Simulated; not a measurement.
# H_F in K2TiF6 (P-3m1), charge +1

Wanted: the geometry of H_F at charge +1 in K2TiF6 (P-3m1), and the states that it brings. We take a cell of 54 host atoms with 1 F taken out and 1 H put in.

Main program and level: unnamed code; plane-wave PAW DFT, PBEsol and r2SCAN; relaxation and single points of a defect supercell at fixed charge in a uniform background.

### Step 1. The structure

The cell holds 54 atoms: 12 K, 6 Ti, 35 F and 1 H. Cell: a = 9.892 Å, b = 9.892 Å, c = 9.271 Å, α = 90.0°, β = 90.0°, γ = 120.0°. It derives from K2TiF6 (space group P-3m1). Nearest the centre at fractional (0.667, 0.490, 0.387): H15 at 0.00 Å, Ti36 at 1.87 Å, F50 at 2.60 Å, F48 at 2.60 Å, F17 at 2.69 Å, F12 at 2.69 Å, K6 at 2.81 Å, K1 at 2.88 Å. The cell carries charge +1.

As a file:

```xyz
54
Lattice="8.5671 4.9462 0.0000 -8.5671 4.9462 0.0000 0.0000 0.0000 9.2708" Properties=species:S:1:pos:R:3 pbc="T T T"
K    -5.7114    3.2975    3.2439
K     0.0000    3.2975    3.2439
K     5.7114    3.2975    3.2439
K    -2.8557    1.6487    1.3915
K     2.8557    1.6487    1.3915
K     0.0000    6.5950    1.3915
Ti    0.0000    0.0000    0.0000
Ti   -2.8557    4.9462    0.0000
Ti    2.8557    4.9462    0.0000
F     1.3456    0.7769    3.5904
F    -1.5101    5.7231    3.5904
F     4.2013    5.7231    3.5904
F    -1.3456    0.7769    3.5904
F    -4.2013    5.7231    3.5904
H     1.5101    5.7231    3.5904
F    -2.8557    3.3924    3.5904
F     2.8557    3.3924    3.5904
F     0.0000    8.3386    3.5904
F     0.0000    1.5538    1.0450
F    -2.8557    6.5000    1.0450
F     2.8557    6.5000    1.0450
F    -4.2013    4.1693    1.0450
F     1.5101    4.1693    1.0450
F     7.2215    4.1693    1.0450
F    -7.2215    4.1693    1.0450
F    -1.5101    4.1693    1.0450
F     4.2013    4.1693    1.0450
K    -5.7114    3.2975    7.8793
K     0.0000    3.2975    7.8793
K     5.7114    3.2975    7.8793
K    -2.8557    1.6487    6.0269
K     2.8557    1.6487    6.0269
K     0.0000    6.5950    6.0269
Ti    0.0000    0.0000    4.6354
Ti   -2.8557    4.9462    4.6354
Ti    2.8557    4.9462    4.6354
F     1.3456    0.7769    8.2258
F    -1.5101    5.7231    8.2258
F     4.2013    5.7231    8.2258
F    -1.3456    0.7769    8.2258
F    -4.2013    5.7231    8.2258
F     1.5101    5.7231    8.2258
F    -2.8557    3.3924    8.2258
F     2.8557    3.3924    8.2258
F     0.0000    8.3386    8.2258
F     0.0000    1.5538    5.6804
F    -2.8557    6.5000    5.6804
F     2.8557    6.5000    5.6804
F    -4.2013    4.1693    5.6804
F     1.5101    4.1693    5.6804
F     7.2215    4.1693    5.6804
F    -7.2215    4.1693    5.6804
F    -1.5101    4.1693    5.6804
F     4.2013    4.1693    5.6804
```

Screening for the image-charge correction: ε∞ = (2.35, 2.35, 2.30), ε0 = (9.46, 9.46, 10.69), from a response run on this crystal (DFPT, PBEsol) at that run's own cell.

The cell's shortest repeat is 9.3 Å.

The run is spin-polarised, with the moment locked to 1 μB.

### Step 2. Relaxing the atoms, PBEsol

Random displacements of about 0.05 Å break the site symmetry at the start, so that the relaxation can reach a distorted minimum if there is one. Forces are taken at one point at (¼, ¼, ¼). The cell holds 1 electron fewer than the neutral one, with a uniform background that keeps it neutral on the whole. The electron count is odd, so at least one spin is unpaired; this run locks the moment at 1 μB.

File qp1_M1.relax/input.yaml:

```yaml
crystal:
  lattice:
    - [8.56710139, 4.94621829, 0.0]
    - [-8.56710139, 4.94621829, 0.0]
    - [0.0, 0.0, 4.63539788]
  atoms:
    - { symbol: K, position: [0.0, 0.66666667, 0.69981213] }
    - { symbol: K, position: [0.33333333, 0.33333333, 0.69981213] }
    - { symbol: K, position: [0.66666667, 0.0, 0.69981213] }
    - { symbol: K, position: [0.0, 0.33333333, 0.30018787] }
    - { symbol: K, position: [0.33333333, 0.0, 0.30018787] }
    - { symbol: K, position: [0.66666667, 0.66666667, 0.30018787] }
    - { symbol: Ti, position: [0.0, 0.0, 0.0] }
    - { symbol: Ti, position: [0.33333333, 0.66666667, 0.0] }
    - { symbol: Ti, position: [0.66666667, 0.33333333, 0.0] }
    - { symbol: F, position: [0.15707123, 0.0, 0.77455413] }
    - { symbol: F, position: [0.49040457, 0.66666667, 0.77455413] }
    - { symbol: F, position: [0.8237379, 0.33333333, 0.77455413] }
    - { symbol: F, position: [0.0, 0.15707123, 0.77455413] }
    - { symbol: F, position: [0.33333333, 0.8237379, 0.77455413] }
    - { symbol: F, position: [0.66666667, 0.49040457, 0.77455413] }
    - { symbol: F, position: [0.1762621, 0.50959543, 0.77455413] }
    - { symbol: F, position: [0.50959543, 0.1762621, 0.77455413] }
    - { symbol: F, position: [0.84292877, 0.84292877, 0.77455413] }
    - { symbol: F, position: [0.15707123, 0.15707123, 0.22544587] }
    - { symbol: F, position: [0.49040457, 0.8237379, 0.22544587] }
    - { symbol: F, position: [0.8237379, 0.49040457, 0.22544587] }
    - { symbol: F, position: [0.1762621, 0.66666667, 0.22544587] }
    - { symbol: F, position: [0.50959543, 0.33333333, 0.22544587] }
    - { symbol: F, position: [0.84292877, 0.0, 0.22544587] }
    - { symbol: F, position: [0.0, 0.84292877, 0.22544587] }
    - { symbol: F, position: [0.33333333, 0.50959543, 0.22544587] }
    - { symbol: F, position: [0.66666667, 0.1762621, 0.22544587] }
  supercell: [1, 1, 2]
  defects: [{ substitution: { at: 14, symbol: H } }]
total_charge: 1
basis:
  ecutwfc: 420
  xc_grid: 2
hamiltonian:
  xc: pbesol
kpoints:
  mp_grid: { grid: [1, 1, 1], shift: [0.25, 0.25, 0.25] }
magnetization:
  spin_polarized: true
  initial_magnetization: 1
  spin_locking: { lock_magnetization: hard }
scf:
  occupations: { method: fixed }
  max_iter: 60
output:
  forces: true
  charged_corrections: { epsilon: [2.35, 2.35, 2.3], static_epsilon: [9.46, 9.46, 10.69] }
relax:
  f_tol: 0.02
  max_steps: 80
  random_displacement: { amplitude: 0.05, seed: 6687 }
checkpoint:
  write: "../qp1_M1.relax.run"
  compress: false
  write_wavefunctions: true
  write_every: 100000
```

On the command line:

```
dft run input.yaml --threads 4 --pin off --max-ram 7536MiB --backend cpu --events-out ev --progress --plain --runs-dir out
```

Numbers of over 12 decimals in the logs are rounded to 6 here.

Output:

```text
[... repeated set-up lines and file paths are left out, and long positions are rounded to six places ...]
Engine: dft, aarch64-unknown-linux-gnu
Pseudopotentials: kind: paw
Pseudopotential: K, paw, valence charge 9, recommended cutoff 420 eV (normal), K.paw
Pseudopotential: Ti, paw, valence charge 12, recommended cutoff 420 eV (normal), Ti.paw
Pseudopotential: F, paw, valence charge 7, recommended cutoff 420 eV (normal), F.paw
Pseudopotential: H, paw, valence charge 1, recommended cutoff 420 eV (normal), H.paw
Functional definition: PBEsol
  exchange = pbesol_x
  correlation = pbesol_c
Crystal: 54 atoms, lattice volume = 785.695 Å³
Basis set: ecut = 420 eV, 15427 PW (Γ), exchange–correlation on 144×144×128 points (8 copies of the dense FFT grid, shifted against one another)
Bands: 267, of which v1, the nominal top of the filled ones, is band 213 counted from 1 (212 counted from 0)
Symmetry: 1 space group operations
k-points: 1
Non-local potential: K, projectors of the file, l = 0: 3, l = 1: 2, l = 2: 2
Non-local potential: Ti, projectors of the file, l = 0: 3, l = 1: 2, l = 2: 3, l = 3: 1
Non-local potential: F, projectors of the file, l = 0: 2, l = 1: 2, l = 2: 1
Non-local potential: H, projectors of the file, l = 0: 2, l = 1: 1
PAW form: soft (Blöchl's): semilocal exchange-correlation on the pseudo side does not see the compensation charge
PAW frozen core: K, regenerated for the run's functional, and the local potential with it (the file was generated under x = pbe(κ = 0.804, μ = 0.219515), c = pbe(β = 0.066725))
PAW frozen core: Ti, regenerated for the run's functional, and the local potential with it (the file was generated under x = pbe(κ = 0.804, μ = 0.219515), c = pbe(β = 0.066725))
PAW frozen core: F, regenerated for the run's functional, and the local potential with it (the file was generated under x = pbe(κ = 0.804, μ = 0.219515), c = pbe(β = 0.066725))
PAW one-centre angular grid: K, 110 points (default); XC on 64 Gauss nodes
PAW one-centre angular grid: Ti, 590 points (default); XC on 64 Gauss nodes
PAW one-centre angular grid: F, 110 points (default); XC on 64 Gauss nodes
PAW one-centre angular grid: H, 110 points (default); XC on 64 Gauss nodes
Initial density: superposition of atomic densities (chi_scale 0.1, normalization cell, long waves kept (reshape's long-wave potential 0.31 eV rms))
Starting moments: Σ|m| = 1 μB on 54 of 54 sites
Initial wavefunctions: pseudopotential atomic-orbital guess
Functional: x = pbesol(κ = 0.804, μ = 0.123457), c = pbesol(β = 0.046)
SCF iter   1: F=—  HF=-61190.275999 eV  |F-HF|=—  |Δ(HF+E_count)|=         —  Δρ=8.31e-2 (↑8.05e-2 ↓8.31e-2)  dr2=2.29e2  dr2_m=1.65e-1  M=1.000 μB ∫|m|=1.073 μB  β_m=0.30  ethr=3.10e-3  ⟨swp⟩=4.0  Hψ=1752  notcnv=0  defer=98
preconditioner: auto → Resta (q_TF=auto, 2.463 Å⁻¹)  ε∞=4.6  [insulator: Δε(μ)=0.049 eV  Ē_g=13.171 eV  n_scr=198 (ndim 8)  ℏωp=24.9 eV  f_vac=0.000  ε∞_Penn≈4.6]
spin=Collinear: Resta preconditioning applied to the charge; magnetization (m = ρ↑ − ρ↓) channel mixes plain (no charge-response kernel on spin).
SCF iter   2: F=—  HF=-61153.724929 eV  |F-HF|=—  |Δ(HF+E_count)|=    3.66e1  Δρ=2.71e-2 (↑2.38e-2 ↓2.71e-2)  dr2=3.07e1  dr2_m=2.64e-1  M=1.000 μB ∫|m|=1.083 μB  β_m=0.31  ethr=3.10e-3  ⟨swp⟩=4.0  Hψ=1036  notcnv=0  defer=98
SCF iter   3: F=—  HF=-61148.241873 eV  |F-HF|=—  |Δ(HF+E_count)|=    5.48e0  Δρ=1.79e-2 (↑1.55e-2 ↓1.79e-2)  dr2=1.37e1  dr2_m=2.25e-1  M=1.000 μB ∫|m|=1.128 μB  β_m=0.49  ethr=3.10e-3  ⟨swp⟩=3.0  Hψ=999  notcnv=0  defer=102
SCF iter   4: F=—  HF=-61145.046543 eV  |F-HF|=—  |Δ(HF+E_count)|=    3.20e0  Δρ=3.18e-2 (↑9.68e-3 ↓3.18e-2)  dr2=1.50e1  dr2_m=1.22e0  M=1.000 μB ∫|m|=1.196 μB  β_m=0.43  ethr=3.10e-3  ⟨swp⟩=2.0  Hψ=1392  notcnv=0  defer=104
SCF iter   5: F=—  HF=-61143.562375 eV  |F-HF|=—  |Δ(HF+E_count)|=    1.48e0  Δρ=1.10e-2 (↑6.00e-3 ↓1.10e-2)  dr2=2.12e0  dr2_m=1.21e-1  M=1.000 μB ∫|m|=1.098 μB  β_m=0.47  ethr=3.10e-3  ⟨swp⟩=2.0  Hψ=931  notcnv=0  defer=99
SCF iter   6: F=—  HF=-61143.260463 eV  |F-HF|=—  |Δ(HF+E_count)|=   3.02e-1  Δρ=7.24e-3 (↑3.53e-3 ↓7.24e-3)  dr2=8.44e-1  dr2_m=7.48e-2  M=1.000 μB ∫|m|=1.084 μB  β_m=0.55  ethr=4.99e-4  ⟨swp⟩=2.0  Hψ=706  notcnv=0  defer=104
SCF iter   7: F=—  HF=-61143.168963 eV  |F-HF|=—  |Δ(HF+E_count)|=   9.15e-2  Δρ=4.34e-3 (↑1.28e-3 ↓4.34e-3)  dr2=3.22e-1  dr2_m=3.40e-2  M=1.000 μB ∫|m|=1.067 μB  β_m=0.60  ethr=1.99e-4  ⟨swp⟩=3.0  Hψ=858  notcnv=0  defer=104
SCF iter   8: F=—  HF=-61143.149240 eV  |F-HF|=—  |Δ(HF+E_count)|=   1.97e-2  Δρ=3.11e-3 (↑7.62e-4 ↓3.11e-3)  dr2=1.54e-1  dr2_m=1.50e-2  M=1.000 μB ∫|m|=1.057 μB  β_m=0.63  ethr=7.57e-5  ⟨swp⟩=2.0  Hψ=677  notcnv=0  defer=104
SCF iter   9: F=—  HF=-61143.133090 eV  |F-HF|=—  |Δ(HF+E_count)|=   1.62e-2  Δρ=2.14e-3 (↑4.04e-4 ↓2.14e-3)  dr2=7.58e-2  dr2_m=7.92e-3  M=1.000 μB ∫|m|=1.053 μB  β_m=0.60  ethr=3.61e-5  ⟨swp⟩=2.0  Hψ=697  notcnv=0  defer=105
SCF iter  10: F=—  HF=-61143.123646 eV  |F-HF|=—  |Δ(HF+E_count)|=   9.44e-3  Δρ=1.49e-3 (↑2.33e-4 ↓1.49e-3)  dr2=3.59e-2  dr2_m=3.91e-3  M=1.000 μB ∫|m|=1.049 μB  β_m=0.58  ethr=1.78e-5  ⟨swp⟩=2.0  Hψ=554  notcnv=0  defer=104
SCF iter  11: F=—  HF=-61143.115426 eV  |F-HF|=—  |Δ(HF+E_count)|=   8.22e-3  Δρ=5.56e-4 (↑1.50e-4 ↓5.56e-4)  dr2=4.99e-3  dr2_m=5.16e-4  M=1.000 μB ∫|m|=1.046 μB  β_m=0.70  ethr=8.44e-6  ⟨swp⟩=2.5  Hψ=802  notcnv=0  defer=105
SCF iter  12: F=—  HF=-61143.114655 eV  |F-HF|=—  |Δ(HF+E_count)|=   7.70e-4  Δρ=2.63e-4 (↑1.61e-4 ↓2.63e-4)  dr2=1.29e-3  dr2_m=7.44e-5  M=1.000 μB ∫|m|=1.047 μB  β_m=0.61  ethr=1.18e-6  ⟨swp⟩=2.0  Hψ=757  notcnv=0  defer=104
SCF iter  13: F=—  HF=-61143.114411 eV  |F-HF|=—  |Δ(HF+E_count)|=   2.45e-4  Δρ=5.81e-5 (↑4.83e-5 ↓5.81e-5)  dr2=9.46e-5  dr2_m=4.74e-6  M=1.000 μB ∫|m|=1.047 μB  β_m=0.65  ethr=3.03e-7  ⟨swp⟩=2.0  Hψ=852  notcnv=0  defer=101
SCF iter  14: F=—  HF=-61143.114419 eV  |F-HF|=—  |Δ(HF+E_count)|=   8.03e-6  Δρ=2.75e-5 (↑2.75e-5 ↓2.64e-5)  dr2=2.43e-5  dr2_m=7.35e-7  M=1.000 μB ∫|m|=1.047 μB  β_m=0.69  ethr=2.23e-8  ⟨swp⟩=2.0  Hψ=836  notcnv=0  defer=101
SCF iter  15: F=—  HF=-61143.114423 eV  |F-HF|=—  |Δ(HF+E_count)|=   4.61e-6  Δρ=2.13e-5 (↑1.81e-5 ↓2.13e-5)  dr2=1.07e-5  dr2_m=1.90e-7  M=1.000 μB ∫|m|=1.047 μB  β_m=0.65  ethr=2.35e-9  ⟨swp⟩=3.0  Hψ=1390  notcnv=0
SCF iter  16: F=-61143.114423 eV  HF=-61143.114424 eV  |F-HF|=6.85e-7  |Δ(HF+E_count)|=   2.67e-7  Δρ=7.36e-6 (↑6.82e-6 ↓7.36e-6)  dr2=1.56e-6  dr2_m=4.11e-8  M=1.000 μB ∫|m|=1.046 μB  ethr=2.35e-9  ⟨swp⟩=3.0  Hψ=1390  notcnv=0
SCF 1 converged in 16 iterations: F = -61143.114423 eV  dr2 = 1.56e-6
[...]
relax step  22: F+E_penalty+E_count = -61145.43747424 eV  Δ(F+E_penalty+E_count) = -1.269e-1 eV  max|allowed force component| = 6.752e-1 eV/Å  Δτ_max = 0.1462 Å  (17 SCF iters, dr2 threshold 1.29e-5 eV, accepted)
relax step  23: F+E_penalty+E_count = -61145.62168379 eV  Δ(F+E_penalty+E_count) = -1.842e-1 eV  max|allowed force component| = 7.400e-1 eV/Å  Δτ_max = 0.1948 Å  (17 SCF iters, dr2 threshold 1.00e-4 eV, accepted)
relax step  24: F+E_penalty+E_count = -61145.78314428 eV  Δ(F+E_penalty+E_count) = -1.615e-1 eV  max|allowed force component| = 5.589e-1 eV/Å  Δτ_max = 0.2000 Å  (15 SCF iters, dr2 threshold 1.00e-4 eV, accepted)
relax step  25: F+E_penalty+E_count = -61145.94220972 eV  Δ(F+E_penalty+E_count) = -1.591e-1 eV  max|allowed force component| = 2.838e-1 eV/Å  Δτ_max = 0.2000 Å  (24 SCF iters, dr2 threshold 1.00e-4 eV, accepted)
relax step  26: F+E_penalty+E_count = -61145.95901649 eV  Δ(F+E_penalty+E_count) = -1.681e-2 eV  max|allowed force component| = 1.913e-1 eV/Å  Δτ_max = 0.0865 Å  (16 SCF iters, dr2 threshold 2.08e-5 eV, accepted)
relax step  27: F+E_penalty+E_count = -61145.96336538 eV  Δ(F+E_penalty+E_count) = -4.349e-3 eV  max|allowed force component| = 1.471e-1 eV/Å  Δτ_max = 0.1901 Å  (16 SCF iters, dr2 threshold 9.44e-6 eV, accepted)
relax step  28: F+E_penalty+E_count = -61145.97389102 eV  Δ(F+E_penalty+E_count) = -1.053e-2 eV  max|allowed force component| = 6.226e-2 eV/Å  Δτ_max = 0.1092 Å  (11 SCF iters, dr2 threshold 9.83e-6 eV, accepted)
relax step  29: F+E_penalty+E_count = -61145.97412361 eV  Δ(F+E_penalty+E_count) = -2.326e-4 eV  max|allowed force component| = 4.756e-2 eV/Å  Δτ_max = 0.0262 Å  (14 SCF iters, dr2 threshold 6.95e-7 eV, accepted)
relax step  30: F+E_penalty+E_count = -61145.97501084 eV  Δ(F+E_penalty+E_count) = -8.872e-4 eV  max|allowed force component| = 1.487e-2 eV/Å  Δτ_max = 0.0141 Å  (13 SCF iters, dr2 threshold 4.05e-7 eV, accepted)
iter 1 solved again at ethr=9.58e-12 eV; its pass at ethr=3.10e-3 eV (dr2=4.07e-8 eV) is discarded
SCF iter   1: F=—  HF=-61145.975011 eV  |F-HF|=—  |Δ(HF+E_count)|=         —  Δρ=1.58e-6 (↑1.58e-6 ↓6.72e-7)  dr2=4.07e-8  dr2_m=3.28e-9  M=1.000 μB ∫|m|=1.083 μB  β_m=0.30  ethr=9.58e-12  ⟨swp⟩=1.0  Hψ=1290  notcnv=0  defer=76
SCF iter   2: F=—  HF=-61145.975011 eV  |F-HF|=—  |Δ(HF+E_count)|=   1.94e-8  Δρ=9.50e-6 (↑9.50e-6 ↓3.76e-7)  dr2=1.33e-6  dr2_m=1.63e-7  M=1.000 μB ∫|m|=1.083 μB  β_m=0.18  ethr=9.57e-12  ⟨swp⟩=3.0  Hψ=1235  notcnv=0  recentre
iter 3 did not close the SCF: its close was put off for a magnetic moment that had not settled (scf_convergence_deferred on its scf_iter line)
SCF iter   3: F=-61145.975011 eV  HF=-61145.975011 eV  |F-HF|=4.28e-8  |Δ(HF+E_count)|=   1.89e-8  Δρ=1.75e-6 (↑1.75e-6 ↓4.79e-7)  dr2=5.50e-8  dr2_m=4.59e-9  M=1.000 μB ∫|m|=1.083 μB  β_m=0.18  ethr=9.57e-12  ⟨swp⟩=1.5  Hψ=1341  notcnv=0
SCF iter   4: F=-61145.975011 eV  HF=-61145.975011 eV  |F-HF|=6.62e-10  |Δ(HF+E_count)|=   2.32e-9  Δρ=6.00e-7 (↑6.00e-7 ↓3.59e-7)  dr2=3.22e-9  dr2_m=7.34e-10  M=1.000 μB ∫|m|=1.083 μB  ethr=9.57e-12  ⟨swp⟩=2.0  Hψ=1421  notcnv=0
SCF 31 converged in 4 iterations: F = -61145.975011 eV  dr2 = 3.22e-9
relax step  31: F+E_penalty+E_count = -61145.97501086 eV  Δ(F+E_penalty+E_count) = -2.973e-8 eV  max|allowed force component| = 1.487e-2 eV/Å  Δτ_max = 0.0000 Å  (4 SCF iters, accepted)
NSCF: frozen V_eff on 1 k-points
the band table was solved once a step of the walk had ended and its energy, with any forces and stress, was formed, with the checks that follow a solve (2221 applications of the Hamiltonian). They found nothing against the state; [...]
SCF converged after 4 iterations
Magnetization: 1.0000 μB (213.0000 up, 212.0000 down)
Absolute magnetization: 1.0819 μB (∫|ρ↑−ρ↓|, with the PAW one-centre terms)
Spin contamination: 0.0021 ħ² per cell (⟨S²⟩ above its minimum at these occupations)
Per-site moments (μB) at R_I (Å): [(0.000328439, 1.119389), (0.000141392, 1.107616), (0.000147361, 1.135863), [... 51 left out ...]
Free energy (F): -61145.975011 eV
Harris-Foulkes:  -61145.975011 eV  (|F-HF|=6.62e-10)
Internal energy: -61145.975011 eV  (E = F + TS)
E sigma→0 (E₀):  -61145.975011 eV
Fermi energy:    6.441096 (↑ 6.441096, ↓ 1.623680) eV
--- Per-component energies (eV) ---
  E_band       = -4004.742184
  E_kinetic    = 11896.057268
  E_local      = -36416.010703  (includes V_loc(G=0)·N_el)
  E_nonlocal   = 2762.725847
  E_hartree    = 13826.614674
  E_xc         = -4944.775028
  E_vxc        = -6255.900110  (∫ρ·V_xc dr)
  E_paw        = -22032.349939  (= ΣΔE_a)
  E_vpaw       = -3644.914783  (= ΣTr[D̂ρ^β])
  E_aug_tail   = 0.070000  (compensation charges beyond the density's cutoff)
  E_ewald      = -26241.923551
  E_core_change = 3.616420  (= ΣΔE_core)
  E_smearing   = -0.000000  (= −TS)
  E_closure    = 0.000000  (closes the sum)
  E_deformation_potential = 13.136691  (in the stress; not in F)
  Σ components = -61145.975011   (vs F -61145.975011, Δ=0.00e0)
--- Forces (eV/Å), atoms counted from 1 ---
  atom   1  K     -0.00119270     0.00143907     0.00038105
  atom   2  K      0.00243975    -0.00022605     0.00133933
  [... 3 atoms left out ...]
  atom   6  K     -0.00382229     0.00235011     0.00067168
  [... 5 atoms left out ...]
  atom  12  F     -0.00112328     0.00077329    -0.00013459
  [... 2 atoms left out ...]
  atom  15  H      0.00263746     0.00033611     0.00862051
  [... 1 atom left out ...]
  atom  17  F      0.00257633     0.00244795     0.00399903
  [... 5 atoms left out ...]
  atom  23  F     -0.00784933     0.00192974    -0.00921586
  [... 12 atoms left out ...]
  atom  36  Ti    -0.01158224     0.00138499     0.00684481
  [... 11 atoms left out ...]
  atom  48  F      0.00046473    -0.00652907    -0.00560060
  [... 1 atom left out ...]
  atom  50  F      0.00412269     0.00328701    -0.00393368
  [... 4 atoms left out ...]
  max |Σ_I F_I| component: 2.45e-5 eV/Å
--- Charged-cell corrections in eV (Makov–Payne, q = +1.000 e, ε = [9.460, 9.460, 10.690]) ---
  F (periodic)     = -61145.975011  (uncorrected; the corrections below are reported, never added to it)
  E_corr1          = +0.226330  (monopole, q²α_M/2ε̄L, of the cell on which ε is isotropic)
  F Makov-Payne    = -61145.748680  (F + E_corr1; no measured alignment; for a localised charge, not one spread in a band: unchecked)
  no potential alignment in this run, which stands beside a crystal: run the host's input off dft write-host-input, and read the two finished runs by dft place-levels (neither reads a slab, a wire or a sheet, whose cell leaves a vacuum)
--- Band table (eV) ---
  k-point 0 ↑: bands = ["-53.2241", "-53.2159", "-53.2119", "-53.2106", [... 259 left out ...] "13.0139", "13.0462", "13.0624", "13.1212"]
  k-point 0 ↓: bands = ["-53.2227", "-53.2090", "-53.2075", "-53.1790", [... 259 left out ...] "13.0172", "13.0508", "13.0672", "13.1272"]
--- Relaxed structure (31 steps of the walk, 29 accepted, 0 SCFs on fresh bases) ---
  F+E_penalty+E_count = -61145.97501086 eV   max|allowed force component| = 1.487e-2 eV/Å
  atoms:
    - { symbol: K, position: [0.021969, 0.683181, 0.352231] }
    - { symbol: K, position: [0.311665, 0.334831, 0.358703] }
    [... 3 atoms left out ...]
    - { symbol: K, position: [0.670809, 0.682175, 0.140160] }
    [... 5 atoms left out ...]
    - { symbol: F, position: [0.835369, 0.365131, 0.393291] }
    [... 2 atoms left out ...]
    - { symbol: H, position: [0.542011, 0.262150, 0.267655] }
    [... 1 atom left out ...]
    - { symbol: F, position: [0.527457, 0.190278, 0.362374] }
    [... 5 atoms left out ...]
    - { symbol: F, position: [0.539633, 0.336572, 0.166294] }
    [... 12 atoms left out ...]
    - { symbol: Ti, position: [0.685976, 0.341835, 0.525827] }
    [... 11 atoms left out ...]
    - { symbol: F, position: [0.829661, 0.525984, 0.614449] }
    [... 1 atom left out ...]
    - { symbol: F, position: [0.522170, 0.373941, 0.570270] }
    [... 4 atoms left out ...]
```

The job ended after 11 min (4 threads of Arm Neoverse V2, shared host; peak memory 2.4 GiB; 44 min of CPU time).

[end of part 1 of 2]

[Logs are printed without paths, hosts, clocks, repeated set-up lines and the standing remarks that a program may print on its own settings, such as how far it seeks lower states.]

[Hosts, paths, dates, database ids (printed as entryN), source tags and the programs' standing remarks are cut or masked in the printed files.]

[A defect's name tells the site on which it was built; relaxed atoms can leave that site.]

[For some hosts the program warned that the k-mesh of the response run may be too coarse for force constants and the static dielectric constant; such warnings are not shown here.]
